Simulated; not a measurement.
An input for the program (MgF2 (Sellaite)):

```yaml
crystal:
  lattice:
    - [4.625, 0.0, 0.0]
    - [0.0, 4.625, 0.0]
    - [0.0, 0.0, 3.052]
  atoms:
    - { symbol: Mg, position: [0.0, 0.0, 0.0] }
    - { symbol: Mg, position: [0.5, 0.5, 0.5] }
    - { symbol: F, position: [0.303, 0.303, 0.0] }
    - { symbol: F, position: [0.197, 0.803, 0.5] }
    - { symbol: F, position: [0.697, 0.697, 0.0] }
    - { symbol: F, position: [0.803, 0.197, 0.5] }
kpoints:
  mp_grid: { grid: [6, 6, 8] }
hamiltonian:
  xc: pbe
  pseudopotentials: { kind: paw, source: dft }
scf:
  occupations: { method: fixed }
gw:
  n_empty_bands: 171
  ecut_chi: 110.0
  qp_bands: [v2, c2]
  qp_kpoints: band_edges
  screening: { model: contour_deformation }
```

```sh
dft run input.yaml --threads 4 --pin off --max-ram 138240MiB --backend cuda --events-out ev --progress --plain --runs-dir out --devices 1 --max-vram 26GiB
```

How long will it take on 1 × NVIDIA H100 80GB HBM3 (shared by 3 runs) with 4 threads of AMD EPYC 7R13 (Zen 3), shared host, and how much memory?

It took 1.7 min; on shared hardware allow 50 s to 3.4 min. Peak host memory was 2.3 GiB. The sizes that set the cost: 5049 plane waves a state, 50 irreducible k points, 195 bands summed, 177 plane waves in the screening and 8 SCF cycles.

The screening grows as filled bands × empty bands × pairs of k points, times the square of the screening basis for the matrix.

[Paths, hosts, dates, memory and timing lines, banners, echoed tables and standing remarks are left out of the program output.]

[Logs are printed without paths, hosts, clocks, repeated set-up lines and the standing remarks that a program may print on its own settings, such as how far it seeks lower states.]

[Runs of the session that timed out or met a known fault of the program may be left out.]

[Cells called generated may have been cut or substituted from an entry of the Crystallography Open Database or the Materials Project.]

[Hosts, paths, dates, database ids (printed as entryN), source tags and the programs' standing remarks are cut or masked in the printed files.]
